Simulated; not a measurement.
# A frame of liquid dimethylformamide from 298 K (192 atoms): where an added charge goes

Does an extra electron or hole in a frame of liquid dimethylformamide from 298 K (192 atoms) stay spread out, or do the atoms trap it?

Calculated with an electronic-structure code; Kohn-Sham DFT, RPBE+D4, PAW (set soft_2), plane waves.

### Step 1. Set-up

The cell holds 192 atoms: 48 C, 16 N, 16 O and 112 H. Cell: a = 12.716 Å, b = 12.716 Å, c = 12.716 Å, α = 90.0°, β = 90.0°, γ = 90.0°. 16 dimethylformamide placed at random, at 0.945 g/cm³; overlaps pushed apart, then 10 ps at 398 K with MMFF94 bonds, angles, torsions, charges and radii (Halgren, J. Comput. Chem. 17, 490 (1996)) in harmonic and 12-6 forms. Snapshot after 20 ps at 298 K and fixed volume. The starting density is a measured one.

Limits known from the start: The network of contacts between molecules at the start is that of the classical potential that made the cell, and needn't be the one that DFT or experiment would give. The Brillouin zone is sampled at Γ only, in a cell whose shortest periodic width is 13 Å. The liquid is relaxed first, so the results are those of a frozen frame at zero temperature.

### Step 2. Single point at the start

A single point comes first, to see the forces before anything moves.

input.yaml reads:

```yaml
crystal:
  lattice:
    - [12.71558, 0.0, 0.0]
    - [0.0, 12.71558, 0.0]
    - [0.0, 0.0, 12.71558]
  atoms:
    - { symbol: C, position: [0.13667, 0.29032, 0.12974] }
    - { symbol: "N", position: [0.21428, 0.36696, 0.10254] }
    - { symbol: C, position: [0.18242, 0.46733, 0.06288] }
    - { symbol: C, position: [0.31294, 0.3566, 0.14516] }
    - { symbol: O, position: [0.33702, 0.27074, 0.18741] }
    - { symbol: H, position: [0.11563, 0.30525, 0.2126] }
    - { symbol: H, position: [0.06402, 0.301, 0.07804] }
    - { symbol: H, position: [0.16494, 0.2121, 0.12599] }
    - { symbol: H, position: [0.24176, 0.52712, 0.0653] }
    - { symbol: H, position: [0.16479, 0.45027, 0.98269] }
    - { symbol: H, position: [0.10524, 0.49375, 0.09491] }
    - { symbol: H, position: [0.36559, 0.42787, 0.12196] }
    - { symbol: C, position: [0.70237, 0.28059, 0.47818] }
    - { symbol: "N", position: [0.63316, 0.23677, 0.3957] }
    - { symbol: C, position: [0.63142, 0.30207, 0.30828] }
    - { symbol: C, position: [0.55844, 0.16429, 0.41304] }
    - { symbol: O, position: [0.53743, 0.11868, 0.49537] }
    - { symbol: H, position: [0.70857, 0.22118, 0.53716] }
    - { symbol: H, position: [0.78261, 0.29481, 0.44878] }
    - { symbol: H, position: [0.68241, 0.35789, 0.51159] }
    - { symbol: H, position: [0.58111, 0.26978, 0.24616] }
    - { symbol: H, position: [0.6137, 0.38072, 0.33938] }
    - { symbol: H, position: [0.71119, 0.30985, 0.2741] }
    - { symbol: H, position: [0.51527, 0.13934, 0.34246] }
    - { symbol: C, position: [0.41991, 0.85974, 0.75713] }
    - { symbol: "N", position: [0.40793, 0.91085, 0.66006] }
    - { symbol: C, position: [0.38547, 0.85534, 0.56536] }
    - { symbol: C, position: [0.39157, 0.01846, 0.65954] }
    - { symbol: O, position: [0.3925, 0.07963, 0.73442] }
    - { symbol: H, position: [0.378, 0.90199, 0.8238] }
    - { symbol: H, position: [0.38725, 0.78454, 0.75231] }
    - { symbol: H, position: [0.5026, 0.85144, 0.7676] }
    [... 154 atom lines left out ...]
    - { symbol: H, position: [0.26468, 0.90202, 0.01451] }
    - { symbol: H, position: [0.15547, 0.9902, 0.04158] }
    - { symbol: H, position: [0.15162, 0.14907, 0.93476] }
    - { symbol: H, position: [0.2742, 0.2221, 0.94513] }
    - { symbol: H, position: [0.25276, 0.12787, 0.83193] }
    - { symbol: H, position: [0.41563, 0.14461, 0.97781] }
kpoints:
  mp_grid: { grid: [1, 1, 1] }
hamiltonian:
  xc: rpbe
  dispersion: d4
scf:
  occupations: { method: fixed }
output:
  forces: true
```

Run with:

```console
$ dft run input.yaml --threads 4 --pin off --max-ram 8192MiB --backend cpu --events-out ev --progress --plain --runs-dir out
```

Numbers of over 12 decimals in the logs are rounded to 6 here.

Log:

```text
[...]
Pseudopotentials: kind: paw
Pseudopotential: C, paw, valence charge 4, recommended cutoff 420 eV (normal), C.paw
Pseudopotential: N, paw, valence charge 5, recommended cutoff 420 eV (normal), N.paw
Pseudopotential: O, paw, valence charge 6, recommended cutoff 420 eV (normal), O.paw
Pseudopotential: H, paw, valence charge 1, recommended cutoff 420 eV (normal), H.paw
[... 5 lines on functional and potentials left out ...]
Crystal: 192 atoms, lattice volume = 2055.931 Å³
Basis set: ecut = 420 eV, 40243 PW (Γ), exchange–correlation on 180×180×180 points (8 copies of the dense FFT grid, shifted against one another)
Bands: 432, of which v1, the nominal top of the filled ones, is band 240 counted from 1 (239 counted from 0)
Symmetry: 1 space group operations
Space group: P1 (ITA 1), of the structure as read, at distance tolerance 1.3e-4 Å
k-points: 1
[... 12 lines on functional and potentials left out ...]
Initial density: superposition of atomic densities (neutral atoms: chi_scale 0, normalization atom), corrected by the library's trained network
Initial wavefunctions: pseudopotential atomic-orbital guess
[...]
SCF iter   1: F=—  HF=-29206.261152 eV  |F-HF|=—  |Δ(HF+E_count)|=         —  Δρ=9.24e-3  dr2=1.46e0  ethr=1.77e-3  ⟨swp⟩=5.0  Hψ=1360  notcnv=0  defer=183
preconditioner: auto → Resta (q_TF=auto, 2.141 Å⁻¹)  ε∞=2.3  [insulator: Δε(μ)=4.490 eV  Ē_g=15.471 eV  n_scr=340 (ndim 8)  ℏωp=17.3 eV  f_vac=0.246  ε∞_Penn≈2.3]
SCF iter   2: F=—  HF=-29206.057757 eV  |F-HF|=—  |Δ(HF+E_count)|=   2.03e-1  Δρ=4.73e-3  dr2=3.17e-1  ethr=3.04e-4  ⟨swp⟩=2.0  Hψ=690  notcnv=0  defer=185
SCF iter   3: F=—  HF=-29206.034289 eV  |F-HF|=—  |Δ(HF+E_count)|=   2.35e-2  Δρ=2.20e-3  dr2=9.54e-2  ethr=6.60e-5  ⟨swp⟩=3.0  Hψ=494  notcnv=0  defer=70
automatic band count: iteration 3 solves 312 bands in place of 432: the levels show a gap, and the empty bands left out lie too high to hold charge; the band table lists the bands solved (type scf.n_extra_bands for more)
SCF iter   4: F=—  HF=-29206.021373 eV  |F-HF|=—  |Δ(HF+E_count)|=   1.29e-2  Δρ=7.58e-4  dr2=1.27e-2  ethr=1.99e-5  ⟨swp⟩=4.0  Hψ=395  notcnv=0  defer=70
SCF iter   5: F=—  HF=-29206.015480 eV  |F-HF|=—  |Δ(HF+E_count)|=   5.89e-3  Δρ=2.49e-4  dr2=1.25e-3  ethr=2.65e-6  ⟨swp⟩=4.0  Hψ=480  notcnv=0  defer=70
[...]
SCF iter  10: F=—  HF=-29206.013733 eV  |F-HF|=—  |Δ(HF+E_count)|=   4.04e-7  Δρ=3.76e-6  dr2=2.91e-7  ethr=1.69e-10  ⟨swp⟩=2.0  Hψ=484  notcnv=0  defer=70
SCF iter  11: F=-29206.013733 eV  HF=-29206.013733 eV  |F-HF|=3.19e-8  |Δ(HF+E_count)|=   1.03e-7  Δρ=1.13e-6  dr2=2.43e-8  ethr=2.08e-11  ⟨swp⟩=3.0  Hψ=1063  notcnv=0
SCF 1 converged in 11 iterations: F = -29206.013733 eV  dr2 = 2.43e-8
[...]
SCF converged after 11 iterations
Free energy (F): -29206.013733 eV
Harris-Foulkes:  -29206.013733 eV  (|F-HF|=3.19e-8)
Internal energy: -29206.013733 eV  (E = F + TS)
E sigma→0 (E₀):  -29206.013733 eV
Fermi energy:    -0.725496 eV
--- Per-component energies (eV) ---
[...]
Σ components = -29206.013733   (vs F -29206.013733, Δ=0.00e0)
--- Forces (eV/Å), atoms counted from 1 ---
  atom   1  C     -2.13498522     1.15550673    -0.00137841
  atom   2  N      1.74951383     0.61105800     0.91458800
  atom   3  C     -1.71856089    -0.33491464    -0.65172105
  atom   4  C      0.07286148    -0.92225210    -0.82885337
[...]
atom 192  H     -0.03917888    -0.20831871     0.01735378
  max |Σ_I F_I| component: 8.24e-5 eV/Å
```

Elapsed: 19 s, on 4 threads of Arm Neoverse V2, shared host; peak memory 2.4 GiB.

In the SCF lines HF is the Harris–Foulkes energy and dr2 the Hartree energy of the density residual, in eV; the loop may stop once dr2 is under the threshold and the program's other checks hold. Hψ counts applications of the Hamiltonian.

The r.m.s. force at the start is 0.95 eV/Å.

### Step 3. Relaxation

The atoms are relaxed in the fixed cell, aiming at the force tolerance of the input.

input.yaml reads:

```yaml
crystal:
  lattice:
    - [12.71558, 0.0, 0.0]
    - [0.0, 12.71558, 0.0]
    - [0.0, 0.0, 12.71558]
  atoms:
    [... the 192 atom lines of step 2 ...]
kpoints:
  mp_grid: { grid: [1, 1, 1] }
hamiltonian:
  xc: rpbe
  dispersion: d4
scf:
  occupations: { method: fixed }
output:
  forces: true
relax:
  f_tol: 0.06
  max_steps: 150
```

Log:

```text
[...]
Crystal: 192 atoms, lattice volume = 2055.931 Å³
Basis set: ecut = 420 eV, 40243 PW (Γ), exchange–correlation on 180×180×180 points (8 copies of the dense FFT grid, shifted against one another)
Bands: 432, of which v1, the nominal top of the filled ones, is band 240 counted from 1 (239 counted from 0)
Symmetry: 1 space group operations
[...]
k-points: 1
[...]
SCF iter   1: F=—  HF=-29206.261151 eV  |F-HF|=—  |Δ(HF+E_count)|=         —  Δρ=9.24e-3  dr2=1.46e0  ethr=1.77e-3  ⟨swp⟩=5.0  Hψ=1360  notcnv=0  defer=183
[...]
SCF iter   8: F=-29206.013731 eV  HF=-29206.013738 eV  |F-HF|=6.36e-6  |Δ(HF+E_count)|=   3.07e-5  Δρ=1.50e-5  dr2=4.53e-6  ethr=1.52e-8  ⟨swp⟩=4.0  Hψ=827  notcnv=0
SCF 1 converged in 8 iterations: F = -29206.013731 eV  dr2 = 4.53e-6
[...]
relax step   1: F+E_penalty+E_count = -29206.01373137 eV  Δ(F+E_penalty+E_count) = +0.000e0 eV  max|allowed force component| = 3.829e0 eV/Å  Δτ_max = 0.0000 Å  (8 SCF iters, dr2 threshold 9.00e-5 eV, accepted)
[... from here on, the SCF cycles and remarks between the steps are left out ...]
relax step   2: F+E_penalty+E_count = -29212.05814125 eV  Δ(F+E_penalty+E_count) = -6.044e0 eV  max|allowed force component| = 1.917e0 eV/Å  Δτ_max = 0.1936 Å  (7 SCF iters, dr2 threshold 1.00e-4 eV, accepted)
relax step   3: F+E_penalty+E_count = -29212.92700428 eV  Δ(F+E_penalty+E_count) = -8.689e-1 eV  max|allowed force component| = 1.715e0 eV/Å  Δτ_max = 0.1909 Å  (7 SCF iters, dr2 threshold 1.00e-4 eV, accepted)
relax step   4: F+E_penalty+E_count = -29213.69484611 eV  Δ(F+E_penalty+E_count) = -7.678e-1 eV  max|allowed force component| = 9.048e-1 eV/Å  Δτ_max = 0.1779 Å  (7 SCF iters, dr2 threshold 1.00e-4 eV, accepted)
relax step   5: F+E_penalty+E_count = -29213.91561030 eV  Δ(F+E_penalty+E_count) = -2.208e-1 eV  max|allowed force component| = 3.765e-1 eV/Å  Δτ_max = 0.2000 Å  (6 SCF iters, dr2 threshold 1.00e-4 eV, accepted)
relax step   6: F+E_penalty+E_count = -29214.08237095 eV  Δ(F+E_penalty+E_count) = -1.668e-1 eV  max|allowed force component| = 1.928e-1 eV/Å  Δτ_max = 0.1947 Å  (7 SCF iters, dr2 threshold 2.45e-5 eV, accepted)
relax step   7: F+E_penalty+E_count = -29214.17525582 eV  Δ(F+E_penalty+E_count) = -9.288e-2 eV  max|allowed force component| = 2.853e-1 eV/Å  Δτ_max = 0.1912 Å  (8 SCF iters, dr2 threshold 6.44e-6 eV, accepted)
relax step   8: F+E_penalty+E_count = -29214.25214266 eV  Δ(F+E_penalty+E_count) = -7.689e-2 eV  max|allowed force component| = 4.048e-1 eV/Å  Δτ_max = 0.1950 Å  (7 SCF iters, dr2 threshold 2.14e-5 eV, accepted)
relax step   9: F+E_penalty+E_count = -29214.29865216 eV  Δ(F+E_penalty+E_count) = -4.651e-2 eV  max|allowed force component| = 4.908e-1 eV/Å  Δτ_max = 0.1830 Å  (6 SCF iters, dr2 threshold 1.00e-4 eV, accepted)
relax step  10: F+E_penalty+E_count = -29214.37292817 eV  Δ(F+E_penalty+E_count) = -7.428e-2 eV  max|allowed force component| = 3.125e-1 eV/Å  Δτ_max = 0.1100 Å  (6 SCF iters, dr2 threshold 1.00e-4 eV, accepted)
relax step  11: F+E_penalty+E_count = -29214.44443014 eV  Δ(F+E_penalty+E_count) = -7.150e-2 eV  max|allowed force component| = 1.959e-1 eV/Å  Δτ_max = 0.1401 Å  (7 SCF iters, dr2 threshold 3.96e-5 eV, accepted)
relax step  12: F+E_penalty+E_count = -29214.49402752 eV  Δ(F+E_penalty+E_count) = -4.960e-2 eV  max|allowed force component| = 2.669e-1 eV/Å  Δτ_max = 0.1950 Å  (7 SCF iters, dr2 threshold 1.51e-5 eV, accepted)
relax step  13: F+E_penalty+E_count = -29214.54916420 eV  Δ(F+E_penalty+E_count) = -5.514e-2 eV  max|allowed force component| = 5.451e-1 eV/Å  Δτ_max = 0.1951 Å  (7 SCF iters, dr2 threshold 2.80e-5 eV, accepted)
relax step  14: F+E_penalty+E_count = -29214.59593935 eV  Δ(F+E_penalty+E_count) = -4.678e-2 eV  max|allowed force component| = 4.444e-1 eV/Å  Δτ_max = 0.0968 Å  (6 SCF iters, dr2 threshold 1.00e-4 eV, accepted)
relax step  15: F+E_penalty+E_count = -29214.66530547 eV  Δ(F+E_penalty+E_count) = -6.937e-2 eV  max|allowed force component| = 3.293e-1 eV/Å  Δτ_max = 0.1950 Å  (6 SCF iters, dr2 threshold 1.00e-4 eV, accepted)
relax step  16: F+E_penalty+E_count = -29214.68874361 eV  Δ(F+E_penalty+E_count) = -2.344e-2 eV  max|allowed force component| = 5.632e-1 eV/Å  Δτ_max = 0.1945 Å  (7 SCF iters, dr2 threshold 5.95e-5 eV, accepted)
relax step  17: F+E_penalty+E_count = -29214.73573492 eV  Δ(F+E_penalty+E_count) = -4.699e-2 eV  max|allowed force component| = 4.209e-1 eV/Å  Δτ_max = 0.1284 Å  (6 SCF iters, dr2 threshold 1.00e-4 eV, accepted)
relax step  18: F+E_penalty+E_count = -29214.75870319 eV  Δ(F+E_penalty+E_count) = -2.297e-2 eV  max|allowed force component| = 2.738e-1 eV/Å  Δτ_max = 0.0599 Å  (5 SCF iters, dr2 threshold 9.90e-5 eV, accepted)
relax step  19: F+E_penalty+E_count = -29214.78930466 eV  Δ(F+E_penalty+E_count) = -3.060e-2 eV  max|allowed force component| = 1.094e-1 eV/Å  Δτ_max = 0.1239 Å  (7 SCF iters, dr2 threshold 3.17e-5 eV, accepted)
[...]
relax step  29: F+E_penalty+E_count = -29214.89806465 eV  Δ(F+E_penalty+E_count) = -4.574e-3 eV  max|allowed force component| = 7.042e-2 eV/Å  Δτ_max = 0.0759 Å  (7 SCF iters, dr2 threshold 4.85e-6 eV, accepted)
relax step  30: F+E_penalty+E_count = -29214.90284949 eV  Δ(F+E_penalty+E_count) = -4.785e-3 eV  max|allowed force component| = 8.955e-2 eV/Å  Δτ_max = 0.0752 Å  (10 SCF iters, accepted)
relax step  31: F+E_penalty+E_count = -29214.90643803 eV  Δ(F+E_penalty+E_count) = -3.589e-3 eV  max|allowed force component| = 9.829e-2 eV/Å  Δτ_max = 0.0479 Å  (7 SCF iters, dr2 threshold 5.83e-6 eV, accepted)
relax step  32: F+E_penalty+E_count = -29214.91194755 eV  Δ(F+E_penalty+E_count) = -5.510e-3 eV  max|allowed force component| = 1.198e-1 eV/Å  Δτ_max = 0.1004 Å  (7 SCF iters, dr2 threshold 9.66e-6 eV, accepted)
relax step  33: F+E_penalty+E_count = -29214.90083728 eV  Δ(F+E_penalty+E_count) = +1.111e-2 eV  max|allowed force component| = 4.366e-1 eV/Å  Δτ_max = 0.1595 Å  (7 SCF iters, dr2 threshold 1.44e-5 eV, rejected (line search))
relax step  34: F+E_penalty+E_count = -29214.91960815 eV  Δ(F+E_penalty+E_count) = -7.661e-3 eV  max|allowed force component| = 9.106e-2 eV/Å  Δτ_max = 0.0779 Å  (10 SCF iters, accepted)
relax step  35: F+E_penalty+E_count = -29214.92633523 eV  Δ(F+E_penalty+E_count) = -6.727e-3 eV  max|allowed force component| = 8.421e-2 eV/Å  Δτ_max = 0.0972 Å  (7 SCF iters, dr2 threshold 4.79e-6 eV, accepted)
relax step  36: F+E_penalty+E_count = -29214.92582074 eV  Δ(F+E_penalty+E_count) = +5.145e-4 eV  max|allowed force component| = 2.540e-1 eV/Å  Δτ_max = 0.1460 Å  (8 SCF iters, dr2 threshold 4.10e-6 eV, rejected (line search))
relax step  37: F+E_penalty+E_count = -29214.93191508 eV  Δ(F+E_penalty+E_count) = -5.580e-3 eV  max|allowed force component| = 7.575e-2 eV/Å  Δτ_max = 0.0699 Å  (10 SCF iters, accepted)
relax step  38: F+E_penalty+E_count = -29214.93514188 eV  Δ(F+E_penalty+E_count) = -3.227e-3 eV  max|allowed force component| = 1.484e-1 eV/Å  Δτ_max = 0.0730 Å  (7 SCF iters, dr2 threshold 4.64e-6 eV, accepted)
relax step  39: F+E_penalty+E_count = -29214.94368343 eV  Δ(F+E_penalty+E_count) = -8.542e-3 eV  max|allowed force component| = 6.715e-2 eV/Å  Δτ_max = 0.1084 Å  (7 SCF iters, dr2 threshold 1.78e-5 eV, accepted)
relax step  40: F+E_penalty+E_count = -29214.94119701 eV  Δ(F+E_penalty+E_count) = +2.486e-3 eV  max|allowed force component| = 2.128e-1 eV/Å  Δτ_max = 0.1645 Å  (10 SCF iters, rejected (line search))
relax step  41: F+E_penalty+E_count = -29214.95095514 eV  Δ(F+E_penalty+E_count) = -7.272e-3 eV  max|allowed force component| = 6.958e-2 eV/Å  Δτ_max = 0.0808 Å  (10 SCF iters, accepted)
relax step  42: F+E_penalty+E_count = -29214.95642055 eV  Δ(F+E_penalty+E_count) = -5.465e-3 eV  max|allowed force component| = 1.487e-1 eV/Å  Δτ_max = 0.0829 Å  (9 SCF iters, accepted)
relax step  43: F+E_penalty+E_count = -29214.96569179 eV  Δ(F+E_penalty+E_count) = -9.271e-3 eV  max|allowed force component| = 8.984e-2 eV/Å  Δτ_max = 0.1234 Å  (7 SCF iters, dr2 threshold 2.21e-5 eV, accepted)
relax step  44: F+E_penalty+E_count = -29214.96737544 eV  Δ(F+E_penalty+E_count) = -1.684e-3 eV  max|allowed force component| = 2.409e-1 eV/Å  Δτ_max = 0.1859 Å  (10 SCF iters, accepted)
relax step  45: F+E_penalty+E_count = -29214.97524253 eV  Δ(F+E_penalty+E_count) = -7.867e-3 eV  max|allowed force component| = 1.407e-1 eV/Å  Δτ_max = 0.0294 Å  (5 SCF iters, dr2 threshold 2.12e-5 eV, accepted)
relax step  46: F+E_penalty+E_count = -29214.98214223 eV  Δ(F+E_penalty+E_count) = -6.900e-3 eV  max|allowed force component| = 4.528e-2 eV/Å  Δτ_max = 0.0341 Å  (6 SCF iters, dr2 threshold 6.75e-6 eV, accepted)
relax step  47: F+E_penalty+E_count = -29214.98214314 eV  Δ(F+E_penalty+E_count) = -9.116e-7 eV  max|allowed force component| = 4.523e-2 eV/Å  Δτ_max = 0.0000 Å  (4 SCF iters, accepted)
relax step  48: F+E_penalty+E_count = -29214.99198920 eV  Δ(F+E_penalty+E_count) = -9.846e-3 eV  max|allowed force component| = 5.735e-2 eV/Å  Δτ_max = 0.1200 Å  (10 SCF iters, accepted)
relax step  49: F+E_penalty+E_count = -29215.00029664 eV  Δ(F+E_penalty+E_count) = -8.307e-3 eV  max|allowed force component| = 1.166e-1 eV/Å  Δτ_max = 0.1920 Å  (10 SCF iters, accepted)
relax step  50: F+E_penalty+E_count = -29215.00355945 eV  Δ(F+E_penalty+E_count) = -3.263e-3 eV  max|allowed force component| = 1.221e-1 eV/Å  Δτ_max = 0.0398 Å  (6 SCF iters, dr2 threshold 1.36e-5 eV, accepted)
relax step  51: F+E_penalty+E_count = -29215.00757205 eV  Δ(F+E_penalty+E_count) = -4.013e-3 eV  max|allowed force component| = 5.879e-2 eV/Å  Δτ_max = 0.0245 Å  (5 SCF iters, dr2 threshold 1.49e-5 eV, accepted)
relax step  52: F+E_penalty+E_count = -29215.00757383 eV  Δ(F+E_penalty+E_count) = -1.781e-6 eV  max|allowed force component| = 5.851e-2 eV/Å  Δτ_max = 0.0000 Å  (4 SCF iters, accepted)
relax step  53: F+E_penalty+E_count = -29215.01309055 eV  Δ(F+E_penalty+E_count) = -5.517e-3 eV  max|allowed force component| = 5.272e-2 eV/Å  Δτ_max = 0.1176 Å  (10 SCF iters, accepted)
SCF converged after 10 iterations
Free energy (F): -29215.013091 eV
[...]
Internal energy: -29215.013091 eV  (E = F + TS)
E sigma→0 (E₀):  -29215.013091 eV
Fermi energy:    -0.911452 eV
[...]
Σ components = -29215.013091   (vs F -29215.013091, Δ=0.00e0)
--- Forces (eV/Å), atoms counted from 1 ---
  atom   1  C      0.00313961     0.00665102     0.00222440
  atom   2  N      0.00299360    -0.00500347    -0.00070761
  atom   3  C      0.00362789    -0.00135336     0.00485714
  atom   4  C      0.00020072    -0.01202279     0.00425457
[...]
atom 192  H      0.00093937    -0.00244103    -0.00138122
  max |Σ_I F_I| component: 9.55e-5 eV/Å
--- Relaxed structure (53 steps of the walk, 49 accepted, 0 SCFs on fresh bases) ---
  F+E_penalty+E_count = -29215.01309055 eV   max|allowed force component| = 5.272e-2 eV/Å
  atoms:
    - { symbol: C, position: [0.00151906, 0.301164, 0.196809] }
    - { symbol: N, position: [0.105382, 0.338526, 0.165915] }
    - { symbol: C, position: [0.114069, 0.391634, 0.064664] }
    - { symbol: C, position: [0.188132, 0.334910, 0.233624] }
[...]
- { symbol: H, position: [0.377018, 0.198610, 1.098397] }
```

Run time: 13 min. Hardware: 4 threads; peak memory 2.4 GiB; 50 min of CPU time.

The relaxation converged after 53 steps, 9.00 eV below its start, with a largest force component of 0.053 eV/Å.

[end of part 1 of 3]

[Logs are printed without paths, hosts, clocks, repeated set-up lines and the standing remarks that a program may print on its own settings, such as how far it seeks lower states.]

[Hosts, paths, dates, database ids (printed as entryN), source tags and the programs' standing remarks are cut or masked in the printed files.]

[The MMFF94 radii named for the starting cell were scaled by 0.96; in molecules described by MMFF94, hydrogen bound to N, O or S took a small fixed 12-6 site in their place.]
